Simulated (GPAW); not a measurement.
Computed results, one entry a study.

A GW chain in GPAW: CdI2 (P-3m1). Symmetry: P-3m1, No. 164, trigonal system. Conventional cell: a = 4.244 Å, b = 4.244 Å, c = 6.859 Å, α = 90.00°, β = 90.00°, γ = 120.00°. Nearest to Cd lie 6 I at 2.99 Å. Nearest to I lie 3 Cd at 2.99 Å. Farther neighbours and most contacts between anions are not listed. The calculation used DFT, PBE, plane waves, PAW (and 1 further level or step) in GPAW 26.7.0, with cutoff 450 eV, GPAW PAW setups 1.2.1 data release, 3×3×2 k-mesh, nbands 370 in one of its runs. The PBE gap is 2.40 eV, indirect and the G0W0 gap on the mesh is 3.75 eV. The G0W0 gap over the zone (rigid shift) is 3.65 eV and the GW settings are 3×3×2 mesh, 167 bands, screening to 78 eV, Godby-Needs plasmon pole. The known limits are not at the basis limit; no spin-orbit coupling; coarse k mesh. It took 3 runs, 70 s in all on 4 MPI ranks of Arm Neoverse V1, shared host (the runs of this entry). G0W0 moves the gap on the mesh from 2.50 eV to 3.75 eV (+1.25 eV), with Z of 0.80 and 0.82 at the edges. The mesh misses the band edges by 0.10 eV in all; a rigid shift gives 3.65 eV for the zone. The cell and positions come from the Crystallography Open Database and are kept as given unless a step says otherwise. Limits: no spin-orbit coupling. Only 2 of the mesh's irreducible points were corrected, so a valley elsewhere could overtake. Bands and cutoff are finite, so the gap is not at the basis limit. The miss can reach some tenths of an eV and take either sign; the mesh is an error of its own. The 3×3×2 mesh is coarse for this cell, which bears on the long-range parts of exchange and screening.

[Runs of the session that timed out or met a known fault of the program may be left out.]

[Hosts, paths, dates, database ids (printed as entryN), source tags and the programs' standing remarks are cut or masked in the printed files.]
